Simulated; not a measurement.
# LiF (Griceite, Fm-3m) under biaxial strain in the (001) plane, part 3 of 3

Wanted: the shifts of the zone-centre modes of LiF (Griceite, Fm-3m) with strain.

DFT LDA, scalar-relativistic, plane waves, PAW; PAW set soft_1.

So far, highest optical mode at the zone centre (no LO-TO term) (cm⁻¹): step 5 (modes at rest) 339; step 7 (strain 4 %) 425.

### Step 9. Modes of this member: biaxial strain of -4 % in the (001) plane

The zone-centre modes follow for biaxial strain of -4 % in the (001) plane, with the response to a field.

Input file input.yaml:

```yaml
crystal:
  lattice:
    - [0.0, 1.8754808857, 2.0100553544]
    - [1.8754808857, 0.0, 2.0100553544]
    - [1.8754808857, 1.8754808857, 0.0]
  atoms:
    - { symbol: Li, position: [0.0, 0.0, 0.0] }
    - { symbol: F, position: [0.5, 0.5, 0.5] }
kpoints:
  mp_grid: { grid: [12, 12, 12] }
hamiltonian:
  xc: lda
  pseudopotentials: { kind: paw, paw: { folder: soft_1 }, xc_functional: pbe }
scf:
  occupations: { method: fixed }
output:
  eigenvalues: true
phonons:
  method: dfpt
  dielectric: true
  rigid_motions: translations
```

Launch:

```
$ dft run input.yaml --threads 4 --pin off --max-ram 10240MiB --backend cpu --events-out ev --progress --plain --runs-dir out
```

Numbers of over 12 decimals in the logs are rounded to 6 here.

Log:

```text
[...]
Crystal: 2 atoms, lattice volume = 14.140 Å³
Basis set: ecut = 420 eV, 267 PW (Γ), exchange–correlation on 40×40×40 points (8 copies of the dense FFT grid, shifted against one another)
Bands: 9, of which v1, the nominal top of the filled ones, is band 5 counted from 1 (4 counted from 0)
Symmetry: 16 space group operations
k-points: 476 of 1728 (irreducible under 2 space group operations, time reversal used)
[...]
optical modes at Γ + LO–TO along q̂ = [1.0000, 0.0000, 0.0000]:
      ω (cm⁻¹)  modes    IR ((D/Å)²/amu)
[...]
optical modes at Γ + LO–TO along q̂ = [0.0000, 1.0000, 0.0000]:
      ω (cm⁻¹)  modes    IR ((D/Å)²/amu)
[...]
465.89      1             4.8435
        749.59      1             4.8435
  optical modes at Γ + LO–TO along q̂ = [0.0000, 0.0000, 1.0000]:
      ω (cm⁻¹)  modes    IR ((D/Å)²/amu)
        465.89      2             9.6869
        620.86      1             4.8534
[key lines of the parts left out:]
SCF converged after 7 iterations
Free energy (F): -998.671605 eV
Fermi energy:    1.895860 eV
```

Wall time 16 s (4 threads of Arm Neoverse N1, shared host); peak memory 0.46 GiB; 56 s of CPU time.

Numbers from this step:

| Property | Result |
| --- | --- |
| sum-rule residual before enforcement | 3.80e-4 eV/Å² |
| miss of the charge sum rule | 5.43e-6 e |
| highest optical mode at the zone centre (no LO-TO term) | 465.9 cm⁻¹ |
| lowest optical zone-centre mode | 216.2 cm⁻¹ |
| mean high-frequency dielectric constant | 2.133 |
| largest Born charge (third of the trace) | 1.033 e |
| mean static dielectric constant | 9.599 |
| top of the zone-centre spectrum with the field | 749.6 cm⁻¹ |

Without the LO-TO term. Patterns of degenerate modes are one choice out of their space. The modes at Γ (shares of kinetic energy by element, %):

| mode | frequency (cm⁻¹) | symmetry | Li % | F % |
| --- | --- | --- | --- | --- |
| 1 | 0.0 | acoustic | 27 | 73 |
| 2 | 0.0 | acoustic | 27 | 73 |
| 3 | 0.0 | acoustic | 27 | 73 |
| 4 | 216.2 | A2u | 73 | 27 |
| 5 | 465.9 | Eu | 73 | 27 |
| 6 | 465.9 | Eu | 73 | 27 |

Transverse modes. Infrared lines, with heights relative to the strongest:

| position (cm⁻¹) | label | relative intensity |
| --- | --- | --- |
| 216 | A2u | 50 |
| 466 | Eu | 100 |

Without the LO-TO term the lowest optical mode is real, 216 cm⁻¹, and the highest lies at 465.9 cm⁻¹.

Between step 5 and this run (strain -4 %) the value for the highest optical mode at the zone centre (no LO-TO term) moves from 339 cm⁻¹ to 466 cm⁻¹ (+37 %).

### Step 10. The series together

The members are set side by side, also those not shown above.

Stress is positive in compression; energies are extrapolated to zero smearing, and E0 is that at rest; the axis is the normal of the plane; the edges not held and the atoms are relaxed in each cell. State of the crystal along the series:

| strain (%) | in-plane stress (GPa) | free strain along [001] (%) | E - E0 (meV/atom) | gap on mesh (eV) | ε∞ along the axis | ε∞ across the axis, mean | ε0 along the axis | ε0 across the axis, mean | largest Born charge in size, a third of the trace (e) | top mode with the field, highest of q along x, y and z (cm⁻¹) |
| --- | --- | --- | --- | --- | --- | --- | --- | --- | --- | --- |
| -4 | 9.192 | 2.888 | 15.56 | 10.13 | 2.161 | 2.119 | 17.83 | 5.484 | 1.033 | 749.6 |
| -3 | 6.454 | 2.101 | 8.399 | 10.03 | 2.15 | 2.119 | 13.47 | 5.975 | 1.035 | 727.5 |
| -2 | 4.03 | 1.358 | 3.576 | 9.925 | 2.14 | 2.119 | 10.98 | 6.57 | 1.037 | 706.6 |
| -1 | 1.889 | 0.6537 | 0.8543 | 9.819 | 2.129 | 2.119 | 9.352 | 7.304 | 1.039 | 686.9 |
| 0 | -0.003897 | 0 | 0 | 9.709 | 2.118 | 2.118 | 8.227 | 8.227 | 1.04 | 668.2 |
| 1 | -1.662 | -0.6241 | 0.7815 | 9.557 | 2.107 | 2.117 | 7.384 | 9.417 | 1.042 | 679.1 |
| 2 | -3.111 | -1.217 | 3.032 | 9.404 | 2.097 | 2.116 | 6.733 | 11.01 | 1.043 | 689.7 |
| 3 | -4.372 | -1.78 | 6.559 | 9.251 | 2.087 | 2.114 | 6.215 | 13.22 | 1.044 | 699.9 |
| 4 | -5.466 | -2.314 | 11.22 | 9.098 | 2.076 | 2.112 | 5.794 | 16.52 | 1.046 | 709.9 |

Without the LO-TO term; optical modes are counted from below at rest and tracked from member to member by their patterns, and modes that stay within 0.3 cm⁻¹ of each other stand once; labels, where given, are those at rest; the edges not held and the atoms are relaxed in each cell. Optical modes along the series:

| strain (%) | optical mode 1 T1u, doublet (cm⁻¹) | optical mode 2 T1u, singlet (cm⁻¹) |
| --- | --- | --- |
| -4 | 465.9 | 216.2 |
| -3 | 433.2 | 253 |
| -2 | 401.3 | 284.9 |
| -1 | 369.9 | 313.5 |
| 0 | 339.1 | 339.1 |
| 1 | 308.5 | 362.8 |
| 2 | 278.1 | 384.9 |
| 3 | 247.3 | 405.5 |
| 4 | 215.9 | 425 |

Value and slope at zero strain of a cubic (a lower polynomial where under five rows exist) through the rows within 2 % of rest. Slopes at rest:

| mode | frequency (cm⁻¹) | shift per percent of strain (cm⁻¹) | shift per GPa of compressive stress (cm⁻¹) |
| --- | --- | --- | --- |
| optical mode 1 T1u, doublet | 339.1 | -30.68 | 17.31 |
| optical mode 2 T1u, singlet | 339.2 | 24.53 | -13.84 |

### Step 11. Results

```json
{
  "members": "9",
  "highest optical mode at the zone centre (no LO-TO term), at rest": "339.1 cm⁻¹",
  "biaxial modulus in the (001) plane": "177 GPa",
  "optical mode 1 T1u, doublet, shift per percent": "-30.68 cm⁻¹",
  "optical mode 2 T1u, singlet, shift per percent": "24.53 cm⁻¹"
}
```

What this shows: The stress changes by 1.77 GPa for each percent, a biaxial modulus of 177 GPa in the (001) plane. For each percent the free edge responds with -0.64 %. The strain lowers the symmetry: the level at 339.1 cm⁻¹ splits, into 465.9 and 216.2 cm⁻¹ at -4 %. The fastest shift in the table of slopes is -30.7 cm⁻¹ for each percent (optical mode 1 T1u, doublet), or 17.3 cm⁻¹ for each GPa of compressive stress. For small strain, the measured shift of a line that Raman or infrared light can see, divided by its slope, estimates the stress, if the state of stress is of this kind. For infrared-active modes these slopes hold for the transverse lines; longitudinal ones carry the field and shift otherwise. These are harmonic frequencies at zero temperature: anharmonic shifts, linewidths and thermal expansion are left out. The PAW files were made for PBE; the program adapts parts of them to the functional of the run, but their partial waves stay those of PBE, an approximation that was not tested in this session. Only the zone centre was solved, so an instability at another wavevector cannot show here.

[Logs are printed without paths, hosts, clocks, repeated set-up lines and the standing remarks that a program may print on its own settings, such as how far it seeks lower states.]

[Hosts, paths, dates, database ids (printed as entryN), source tags and the programs' standing remarks are cut or masked in the printed files.]
